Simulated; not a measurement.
# Al2O3 (R-3c): Tl_Al, q = −1

One charge state (−1) of a substitutional impurity in Al2O3 (R-3c), run in a cell of 80 host atoms with 1 Al taken out and 1 Tl put in.

Main program and level: unnamed code; plane-wave PAW DFT, PBEsol; relaxation and single points of a defect supercell at fixed charge in a uniform background.

**1. Set-up**

The cell holds 80 atoms: 31 Al, 1 Tl and 48 O. Cell: a = 10.278 Å, b = 10.278 Å, c = 10.278 Å, α = 55.3°, β = 55.3°, γ = 55.3°. It derives from Al2O3 (space group R-3c). Nearest the centre at fractional (0.426, 0.426, 0.426): Tl2 at 0.00 Å, O49 at 1.86 Å, O20 at 1.86 Å, O26 at 1.86 Å, O47 at 1.97 Å, O25 at 1.97 Å, O18 at 1.97 Å, Al1 at 2.66 Å. The cell carries charge −1.

Structure file:

```xyz
80
Lattice="4.7733 2.7559 8.6752 -4.7733 2.7559 8.6752 0.0000 -5.5117 8.6752" Properties=species:S:1:pos:R:3 pbc="T T T"
Al    0.0000    0.0000    8.4317
Tl    0.0000    0.0000   11.0876
Al    0.0000    0.0000    1.9253
Al    0.0000    0.0000    4.5811
O     0.9268   -1.3779    5.4220
O     1.6567    0.1137    7.5908
O    -1.6567   -0.1137    5.4220
O     0.7299    1.4916    5.4220
O    -0.7299   -1.4916    7.5908
O    -0.9268    1.3779    7.5908
Al    0.0000   -2.7559   12.7694
Al    0.0000   -2.7559   15.4252
Al    0.0000   -2.7559    6.2629
Al    0.0000   -2.7559    8.9188
O     0.9268   -4.1338    9.7597
O     1.6567   -2.6422   11.9285
O    -1.6567   -2.8696    9.7597
O     0.7299   -1.2642    9.7597
O    -0.7299   -4.2475   11.9285
O    -0.9268   -1.3779   11.9285
Al   -2.3867    1.3779   12.7694
Al   -2.3867    1.3779   15.4252
Al   -2.3867    1.3779    6.2629
Al   -2.3867    1.3779    8.9188
O    -1.4598    0.0000    9.7597
O    -0.7299    1.4916   11.9285
O    -4.0434    1.2642    9.7597
O    -1.6567    2.8696    9.7597
O    -3.1166   -0.1137   11.9285
O    -3.3135    2.7559   11.9285
Al   -2.3867   -1.3779   17.1070
Al   -2.3867   -1.3779   19.7628
Al   -2.3867   -1.3779   10.6005
Al   -2.3867   -1.3779   13.2564
O    -1.4598   -2.7559   14.0973
O    -0.7299   -1.2642   16.2661
O    -4.0434   -1.4916   14.0973
O    -1.6567    0.1137   14.0973
O    -3.1166   -2.8696   16.2661
O    -3.3135    0.0000   16.2661
Al    2.3867    1.3779   12.7694
Al    2.3867    1.3779   15.4252
Al    2.3867    1.3779    6.2629
Al    2.3867    1.3779    8.9188
O     3.3135    0.0000    9.7597
O     4.0434    1.4916   11.9285
O     0.7299    1.2642    9.7597
O     3.1166    2.8696    9.7597
O     1.6567   -0.1137   11.9285
O     1.4598    2.7559   11.9285
Al    2.3867   -1.3779   17.1070
Al    2.3867   -1.3779   19.7628
Al    2.3867   -1.3779   10.6005
Al    2.3867   -1.3779   13.2564
O     3.3135   -2.7559   14.0973
O     4.0434   -1.2642   16.2661
O     0.7299   -1.4916   14.0973
O     3.1166    0.1137   14.0973
O     1.6567   -2.8696   16.2661
O     1.4598    0.0000   16.2661
Al    0.0000    2.7559   17.1070
Al    0.0000    2.7559   19.7628
Al    0.0000    2.7559   10.6005
Al    0.0000    2.7559   13.2564
O     0.9268    1.3779   14.0973
O     1.6567    2.8696   16.2661
O    -1.6567    2.6422   14.0973
O     0.7299    4.2475   14.0973
O    -0.7299    1.2642   16.2661
O    -0.9268    4.1338   16.2661
Al    0.0000    0.0000   21.4446
Al    0.0000    0.0000   24.1004
Al    0.0000    0.0000   14.9382
Al    0.0000    0.0000   17.5940
O     0.9268   -1.3779   18.4349
O     1.6567    0.1137   20.6037
O    -1.6567   -0.1137   18.4349
O     0.7299    1.4916   18.4349
O    -0.7299   -1.4916   20.6037
O    -0.9268    1.3779   20.6037
```

Known beforehand: the electronic dielectric constant, (3.29, 3.29, 3.26), and the static one, (9.66, 9.66, 11.75), from a response run on this crystal (DFPT, PBEsol) at that run's own cell.

The cell's shortest repeat is 9.5 Å.

Spin is on, and the cell's moment is fixed at 1 μB.

**2. Relaxation, PBEsol**

Each atom starts 0.05 Å or so off its site in a random direction: a symmetric start keeps its symmetry, and would miss off-centre moves and Jahn–Teller distortions. Forces are taken at one point at (¼, ¼, ¼). The cell holds 1 electron more than the neutral one, with a uniform background that keeps it neutral on the whole. The electron count is odd, so at least one spin is unpaired; this run locks the moment at 1 μB.

Contents of qm1_M1.relax/input.yaml:

```yaml
crystal:
  lattice:
    - [2.38665266, 1.37793456, 4.33762254]
    - [-2.38665266, 1.37793456, 4.33762254]
    - [0.0, -2.75586912, 4.33762254]
  atoms:
    - { symbol: Al, position: [0.6479532, 0.6479532, 0.6479532] }
    - { symbol: Al, position: [0.8520468, 0.8520468, 0.8520468] }
    - { symbol: Al, position: [0.1479532, 0.1479532, 0.1479532] }
    - { symbol: Al, position: [0.3520468, 0.3520468, 0.3520468] }
    - { symbol: O, position: [0.44416831, 0.05583169, 0.75] }
    - { symbol: O, position: [0.94416831, 0.25, 0.55583169] }
    - { symbol: O, position: [0.05583169, 0.75, 0.44416831] }
    - { symbol: O, position: [0.75, 0.44416831, 0.05583169] }
    - { symbol: O, position: [0.25, 0.55583169, 0.94416831] }
    - { symbol: O, position: [0.55583169, 0.94416831, 0.25] }
  supercell: [2, 2, 2]
  defects: [{ substitution: { at: 1, symbol: Tl } }]
total_charge: -1
basis:
  ecutwfc: 420
  xc_grid: 2
hamiltonian:
  xc: pbesol
  pseudopotentials: { kind: paw, paw: { folder: soft_1 }, xc_functional: pbe }
kpoints:
  mp_grid: { grid: [1, 1, 1], shift: [0.25, 0.25, 0.25] }
magnetization:
  spin_polarized: true
  initial_magnetization: 1
  spin_locking: { lock_magnetization: hard }
scf:
  occupations: { method: fixed }
  max_iter: 100
output:
  forces: true
  charged_corrections: { epsilon: [3.29, 3.29, 3.26], static_epsilon: [9.66, 9.66, 11.75] }
relax:
  f_tol: 0.02
  max_steps: 80
  random_displacement: { amplitude: 0.05, seed: 5010 }
checkpoint:
  write: "../qm1_M1.relax.run"
  compress: false
  write_wavefunctions: true
  write_every: 100000
```

Launch:

```
$ dft run input.yaml --threads 4 --pin off --max-ram 7536MiB --backend cpu --events-out ev --progress --plain --runs-dir out
```

Numbers of over 12 decimals in the logs are rounded to 6 here.

What it wrote:

```text
[... repeated set-up lines and file paths are left out, and long positions are rounded to six places ...]
Engine: dft, aarch64-unknown-linux-gnu
Pseudopotentials: kind: paw
Pseudopotential: Al, paw, valence charge 3, recommended cutoff 420 eV (normal), soft_1/Al.paw
Pseudopotential: Tl, paw, valence charge 13, recommended cutoff 420 eV (normal), soft_1/Tl.paw
Pseudopotential: O, paw, valence charge 6, recommended cutoff 420 eV (normal), soft_1/O.paw
Functional definition: PBEsol
  exchange = pbesol_x
  correlation = pbesol_c
Crystal: 80 atoms, lattice volume = 684.717 Å³
Basis set: ecut = 420 eV, 13355 PW (Γ), exchange–correlation on 144×144×144 points (8 copies of the dense FFT grid, shifted against one another)
Bands: 278, of which v1, the nominal top of the filled ones, is band 198 counted from 1 (197 counted from 0)
Symmetry: 1 space group operations
k-points: 1
Non-local potential: Al, projectors of the file, l = 0: 2, l = 1: 2, l = 2: 1
Non-local potential: Tl, projectors of the file, l = 0: 2, l = 1: 2, l = 2: 2, l = 3: 1
Non-local potential: O, projectors of the file, l = 0: 2, l = 1: 2, l = 2: 1
PAW form: soft (Blöchl's): semilocal exchange-correlation on the pseudo side does not see the compensation charge
PAW frozen core: Al, regenerated for the run's functional, and the local potential with it (the file was generated under x = pbe(κ = 0.804, μ = 0.219515), c = pbe(β = 0.066725))
PAW frozen core: Tl, regenerated for the run's functional, and the local potential with it (the file was generated under x = pbe(κ = 0.804, μ = 0.219515), c = pbe(β = 0.066725))
PAW frozen core: O, regenerated for the run's functional, and the local potential with it (the file was generated under x = pbe(κ = 0.804, μ = 0.219515), c = pbe(β = 0.066725))
PAW one-centre angular grid: Al, 110 points (default); XC on 64 Gauss nodes
PAW one-centre angular grid: Tl, 590 points (default); XC on 64 Gauss nodes
PAW one-centre angular grid: O, 110 points (default); XC on 64 Gauss nodes
Initial density: superposition of atomic densities (chi_scale 0.1, normalization cell, long waves kept (reshape's long-wave potential 0.49 eV rms))
Starting moments: Σ|m| = 1 μB on 80 of 80 sites
Initial wavefunctions: pseudopotential atomic-orbital guess
Functional: x = pbesol(κ = 0.804, μ = 0.123457), c = pbesol(β = 0.046)
SCF iter   1: F=—  HF=-54601.670148 eV  |F-HF|=—  |Δ(HF+E_count)|=         —  Δρ=5.69e-2 (↑5.69e-2 ↓5.63e-2)  dr2=9.22e1  dr2_m=7.44e-2  M=1.000 μB ∫|m|=1.014 μB  β_m=0.30  ethr=3.10e-3  ⟨swp⟩=5.0  Hψ=1810  notcnv=0  defer=156
preconditioner: auto → Resta (q_TF=auto, 2.489 Å⁻¹)  ε∞=3.3  [insulator: Δε(μ)=1.707 eV  Ē_g=18.452 eV  n_scr=174 (ndim 8)  ℏωp=28.2 eV  f_vac=0.000  ε∞_Penn≈3.3]
spin=Collinear: Resta preconditioning applied to the charge; magnetization (m = ρ↑ − ρ↓) channel mixes plain (no charge-response kernel on spin).
SCF iter   2: F=—  HF=-54582.497188 eV  |F-HF|=—  |Δ(HF+E_count)|=    1.92e1  Δρ=2.85e-2 (↑2.80e-2 ↓2.85e-2)  dr2=2.46e1  dr2_m=5.46e-3  M=1.000 μB ∫|m|=1.012 μB  β_m=0.44  ethr=3.10e-3  ⟨swp⟩=3.0  Hψ=980  notcnv=0  defer=157
SCF iter   3: F=—  HF=-54575.826316 eV  |F-HF|=—  |Δ(HF+E_count)|=    6.67e0  Δρ=1.17e-2 (↑1.14e-2 ↓1.17e-2)  dr2=2.02e0  dr2_m=2.45e-3  M=1.000 μB ∫|m|=1.018 μB  β_m=0.67  ethr=3.10e-3  ⟨swp⟩=3.5  Hψ=1391  notcnv=0  defer=155
SCF iter   4: F=—  HF=-54575.390105 eV  |F-HF|=—  |Δ(HF+E_count)|=   4.36e-1  Δρ=1.63e-3 (↑1.63e-3 ↓1.52e-3)  dr2=3.63e-2  dr2_m=3.31e-4  M=1.000 μB ∫|m|=1.024 μB  β_m=0.71  ethr=5.12e-4  ⟨swp⟩=3.5  Hψ=879  notcnv=0  defer=157
SCF iter   5: F=—  HF=-54575.392972 eV  |F-HF|=—  |Δ(HF+E_count)|=   2.87e-3  Δρ=5.60e-4 (↑5.38e-4 ↓5.60e-4)  dr2=5.32e-3  dr2_m=2.92e-5  M=1.000 μB ∫|m|=1.024 μB  β_m=0.66  ethr=9.19e-6  ⟨swp⟩=3.0  Hψ=804  notcnv=0  defer=157
SCF iter   6: F=—  HF=-54575.393352 eV  |F-HF|=—  |Δ(HF+E_count)|=   3.79e-4  Δρ=1.72e-4 (↑1.72e-4 ↓1.66e-4)  dr2=4.51e-4  dr2_m=7.06e-6  M=1.000 μB ∫|m|=1.024 μB  β_m=0.77  ethr=1.35e-6  ⟨swp⟩=2.0  Hψ=901  notcnv=0  defer=157
SCF iter   7: F=—  HF=-54575.393656 eV  |F-HF|=—  |Δ(HF+E_count)|=   3.04e-4  Δρ=3.72e-5 (↑3.72e-5 ↓3.70e-5)  dr2=3.37e-5  dr2_m=2.50e-7  M=1.000 μB ∫|m|=1.024 μB  β_m=0.86  ethr=1.14e-7  ⟨swp⟩=2.0  Hψ=699  notcnv=0  defer=157
SCF iter   8: F=—  HF=-54575.393679 eV  |F-HF|=—  |Δ(HF+E_count)|=   2.33e-5  Δρ=2.26e-5 (↑2.26e-5 ↓2.25e-5)  dr2=1.04e-5  dr2_m=1.47e-8  M=1.000 μB ∫|m|=1.024 μB  β_m=0.76  ethr=2.53e-9  ⟨swp⟩=4.0  Hψ=1458  notcnv=0
SCF iter   9: F=-54575.393678 eV  HF=-54575.393678 eV  |F-HF|=2.33e-7  |Δ(HF+E_count)|=   1.32e-6  Δρ=5.38e-6 (↑5.15e-6 ↓5.38e-6)  dr2=6.34e-7  dr2_m=2.44e-9  M=1.000 μB ∫|m|=1.024 μB  ethr=2.53e-9  ⟨swp⟩=3.0  Hψ=1250  notcnv=0
SCF 1 converged in 9 iterations: F = -54575.393678 eV  dr2 = 6.34e-7
  greatest PAW one-centre occupation: 0.987 electrons in one spin orbital (limit 2), on the Tl atom at site 1 (counted from 0), in its partial waves of l = 2
relax step   1: F+E_penalty+E_count = -54575.39367789 eV  Δ(F+E_penalty+E_count) = +0.000e0 eV  max|allowed force component| = 8.744e0 eV/Å  Δτ_max = 0.0000 Å  (9 SCF iters, dr2 threshold 1.00e-5 eV, accepted)
[... the SCF cycles and remarks between the steps are left out from here to the last step ...]
relax step   2: F+E_penalty+E_count = -54580.89771626 eV  Δ(F+E_penalty+E_count) = -5.504e0 eV  max|allowed force component| = 3.324e0 eV/Å  Δτ_max = 0.1950 Å  (7 SCF iters, dr2 threshold 1.00e-4 eV, accepted)
relax step   3: F+E_penalty+E_count = -54583.26130672 eV  Δ(F+E_penalty+E_count) = -2.364e0 eV  max|allowed force component| = 9.764e-1 eV/Å  Δτ_max = 0.1957 Å  (6 SCF iters, dr2 threshold 1.00e-4 eV, accepted)
relax step   4: F+E_penalty+E_count = -54583.63378883 eV  Δ(F+E_penalty+E_count) = -3.725e-1 eV  max|allowed force component| = 3.987e-1 eV/Å  Δτ_max = 0.2000 Å  (6 SCF iters, dr2 threshold 8.23e-5 eV, accepted)
relax step   5: F+E_penalty+E_count = -54583.67099631 eV  Δ(F+E_penalty+E_count) = -3.721e-2 eV  max|allowed force component| = 2.164e-1 eV/Å  Δτ_max = 0.0338 Å  (5 SCF iters, dr2 threshold 1.37e-5 eV, accepted)
relax step   6: F+E_penalty+E_count = -54583.68650469 eV  Δ(F+E_penalty+E_count) = -1.551e-2 eV  max|allowed force component| = 5.449e-2 eV/Å  Δτ_max = 0.0213 Å  (5 SCF iters, dr2 threshold 7.81e-6 eV, accepted)
SCF iter   1: F=—  HF=-54583.686282 eV  |F-HF|=—  |Δ(HF+E_count)|=         —  Δρ=6.76e-5 (↑6.76e-5 ↓6.64e-5)  dr2=1.19e-4  dr2_m=1.59e-6  M=1.000 μB ∫|m|=1.096 μB  β_m=0.30  ethr=5.88e-7  ⟨swp⟩=4.0  Hψ=1067  notcnv=0  defer=157
SCF iter   2: F=—  HF=-54583.686264 eV  |F-HF|=—  |Δ(HF+E_count)|=   1.79e-5  Δρ=4.46e-5 (↑4.46e-5 ↓4.44e-5)  dr2=5.02e-5  dr2_m=7.25e-7  M=1.000 μB ∫|m|=1.096 μB  β_m=0.57  ethr=3.00e-8  ⟨swp⟩=2.0  Hψ=727  notcnv=0  defer=156
SCF iter   3: F=—  HF=-54583.686725 eV  |F-HF|=—  |Δ(HF+E_count)|=   4.61e-4  Δρ=8.89e-6 (↑8.89e-6 ↓8.71e-6)  dr2=1.89e-6  dr2_m=1.73e-8  M=1.000 μB ∫|m|=1.096 μB  β_m=0.69  ethr=1.27e-8  ⟨swp⟩=2.0  Hψ=703  notcnv=0  defer=152
SCF iter   4: F=—  HF=-54583.686725 eV  |F-HF|=—  |Δ(HF+E_count)|=   1.85e-7  Δρ=3.48e-6 (↑3.30e-6 ↓3.48e-6)  dr2=2.71e-7  dr2_m=1.04e-9  M=1.000 μB ∫|m|=1.096 μB  β_m=0.68  ethr=4.80e-10  ⟨swp⟩=2.0  Hψ=713  notcnv=0  defer=152
SCF iter   5: F=-54583.686724 eV  HF=-54583.686724 eV  |F-HF|=6.19e-9  |Δ(HF+E_count)|=   5.23e-8  Δρ=8.97e-7 (↑8.97e-7 ↓8.40e-7)  dr2=1.75e-8  dr2_m=1.23e-10  M=1.000 μB ∫|m|=1.096 μB  ethr=2.53e-11  ⟨swp⟩=4.0  Hψ=1360  notcnv=0
SCF 7 converged in 5 iterations: F = -54583.686724 eV  dr2 = 1.75e-8
relax step   7: F+E_penalty+E_count = -54583.68672446 eV  Δ(F+E_penalty+E_count) = -2.198e-4 eV  max|allowed force component| = 2.786e-3 eV/Å  Δτ_max = 0.0038 Å  (5 SCF iters, accepted)
NSCF: frozen V_eff on 1 k-points
the band table was solved once a step of the walk had ended and its energy, with any forces and stress, was formed, with the checks that follow a solve (2869 applications of the Hamiltonian). They found nothing against the state; [...]
SCF converged after 5 iterations
Magnetization: 1.0000 μB (198.0000 up, 197.0000 down)
Absolute magnetization: 1.0721 μB (∫|ρ↑−ρ↓|, with the PAW one-centre terms)
Spin contamination: 0.0008 ħ² per cell (⟨S²⟩ above its minimum at these occupations)
Per-site moments (μB) at R_I (Å): [(-0.000225323, 0.785770), (0.134056, 0.875684), (0.000515868, 0.767791), [... 77 left out ...]
Free energy (F): -54583.686724 eV
Harris-Foulkes:  -54583.686724 eV  (|F-HF|=6.19e-9)
Internal energy: -54583.686724 eV  (E = F + TS)
E sigma→0 (E₀):  -54583.686724 eV
Fermi energy:    11.862610 (↑ 11.862610, ↓ 8.380401) eV
--- Per-component energies (eV) ---
  E_band       = 583.177610
  E_kinetic    = 9377.961862
  E_local      = -16371.422492  (includes V_loc(G=0)·N_el)
  E_nonlocal   = 3147.219996
  E_hartree    = 6216.083963
  E_xc         = -4841.933538
  E_vxc        = -5527.964834  (∫ρ·V_xc dr)
  E_paw        = -31770.138481  (= ΣΔE_a)
  E_vpaw       = -2474.822046  (= ΣTr[D̂ρ^β])
  E_aug_tail   = 0.038040  (compensation charges beyond the density's cutoff)
  E_ewald      = -20343.821537
  E_core_change = 2.325463  (= ΣΔE_core)
  E_smearing   = -0.000000  (= −TS)
  E_closure    = -0.000000  (closes the sum)
  E_deformation_potential = -18.863444  (in the stress; not in F)
  Σ components = -54583.686724   (vs F -54583.686724, Δ=0.00e0)
--- Forces (eV/Å), atoms counted from 1 ---
  atom   1  Al     0.00003402     0.00006694     0.00180928
  atom   2  Tl     0.00095499    -0.00024592     0.00119493
  [... 15 atoms left out ...]
  atom  18  O      0.00077912    -0.00102043    -0.00106489
  [... 1 atom left out ...]
  atom  20  O     -0.00004657    -0.00034710     0.00054380
  [... 4 atoms left out ...]
  atom  25  O     -0.00155614    -0.00032133    -0.00093896
  atom  26  O     -0.00088701     0.00044623     0.00091398
  [... 20 atoms left out ...]
  atom  47  O      0.00032567     0.00122808    -0.00119246
  [... 1 atom left out ...]
  atom  49  O      0.00029023     0.00032376     0.00071343
  [... 3 atoms left out ...]
  atom  53  Al     0.00036165    -0.00278605    -0.00062066
  [... 9 atoms left out ...]
  atom  63  Al     0.00186318     0.00173205    -0.00062626
  [... 17 atoms left out ...]
  max |Σ_I F_I| component: 9.52e-6 eV/Å
--- Charged-cell corrections in eV (Makov–Payne, q = -1.000 e, ε = [9.660, 9.660, 11.750]) ---
  F (periodic)     = -54583.686724  (uncorrected; the corrections below are reported, never added to it)
  E_corr1          = +0.228800  (monopole, q²α_M/2ε̄L, of the cell on which ε is isotropic)
  F Makov-Payne    = -54583.457925  (F + E_corr1; no measured alignment; for a localised charge, not one spread in a band: unchecked)
  no potential alignment in this run, which stands beside a crystal: run the host's input off dft write-host-input, and read the two finished runs by dft place-levels (neither reads a slab, a wire or a sheet, whose cell leaves a vacuum)
--- Band table (eV) ---
  k-point 0 ↑: bands = ["-11.3314", "-10.8089", "-10.4244", "-10.3733", [... 270 left out ...] "20.9140", "20.9145", "20.9280", "21.0626"]
  k-point 0 ↓: bands = ["-11.3168", "-10.7944", "-10.3828", "-10.3699", [... 270 left out ...] "20.9199", "20.9360", "20.9362", "21.0711"]
--- Relaxed structure (7 steps of the walk, 7 accepted, 0 SCFs on fresh bases) ---
  F+E_penalty+E_count = -54583.68672446 eV   max|allowed force component| = 2.786e-3 eV/Å
  atoms:
    - { symbol: Al, position: [0.328280, 0.327914, 0.327570] }
    - { symbol: Tl, position: [0.443851, 0.443503, 0.443150] }
    [... 15 atoms left out ...]
    - { symbol: O, position: [0.377995, 0.203455, 0.529961] }
    [... 1 atom left out ...]
    - { symbol: O, position: [0.234865, 0.472507, 0.670041] }
    [... 4 atoms left out ...]
    - { symbol: O, position: [0.203816, 0.530306, 0.377288] }
    - { symbol: O, position: [0.472871, 0.670383, 0.234156] }
    [... 20 atoms left out ...]
    - { symbol: O, position: [0.530672, 0.377630, 0.203110] }
    [... 1 atom left out ...]
    - { symbol: O, position: [0.670746, 0.234504, 0.472160] }
    [... 3 atoms left out ...]
    - { symbol: Al, position: [0.576134, 0.069389, 0.572493] }
    [... 9 atoms left out ...]
    - { symbol: Al, position: [0.573206, 0.575768, 0.069041] }
    [... 17 atoms left out ...]
```

Wall time 2.1 min (4 threads of Arm Neoverse V1, shared host); peak memory 2.3 GiB.

The steps of the relaxation:

| step | energy less that of the first step (eV) | largest force component (eV/Å) |
| --- | --- | --- |
| 1 | 0.0000 | 8.7444 |
| 2 | -5.5040 | 3.3237 |
| 3 | -7.8676 | 0.9764 |
| 4 | -8.2401 | 0.3987 |
| 5 | -8.2773 | 0.2164 |
| 6 | -8.2928 | 0.0545 |
| 7 | -8.2930 | 0.0028 |

The atoms that moved most (Å, from the sites as typed, ahead of the random displacement, the mean shift of all atoms taken out):

| atom | dx | dy | dz | length |
| --- | --- | --- | --- | --- |
| Tl2 | 0.000 | 0.000 | 0.456 | 0.456 |
| O20 | -0.209 | -0.369 | 0.022 | 0.424 |
| O26 | -0.215 | 0.366 | 0.022 | 0.424 |
| O49 | 0.424 | 0.003 | 0.022 | 0.424 |
| O25 | -0.100 | -0.059 | -0.117 | 0.165 |
| O18 | 0.101 | -0.057 | -0.117 | 0.165 |
| O47 | -0.001 | 0.117 | -0.117 | 0.165 |
| O80 | 0.093 | -0.043 | -0.020 | 0.104 |

The largest force component ends at 0.0028 eV/Å, within the tolerance of 0.02 eV/Å. The energy fell by 8.29 eV, counted from the randomly displaced start.

Neighbours of Tl2 at the end:

| atom | distance (Å) |
| --- | --- |
| O26 | 2.123 |
| O20 | 2.123 |
| O49 | 2.123 |
| O25 | 2.460 |
| O47 | 2.460 |
| O18 | 2.460 |
| Al33 | 2.949 |
| Al63 | 2.949 |
| Al53 | 2.949 |
| O38 | 3.001 |
| O65 | 3.001 |
| O57 | 3.001 |
| Al1 | 3.008 |

[end of part 1 of 2]

[Logs are printed without paths, hosts, clocks, repeated set-up lines and the standing remarks that a program may print on its own settings, such as how far it seeks lower states.]

[Hosts, paths, dates, database ids (printed as entryN), source tags and the programs' standing remarks are cut or masked in the printed files.]

[A defect's name tells the site on which it was built; relaxed atoms can leave that site.]

[For some hosts the program warned that the k-mesh of the response run may be too coarse for force constants and the static dielectric constant; such warnings are not shown here.]
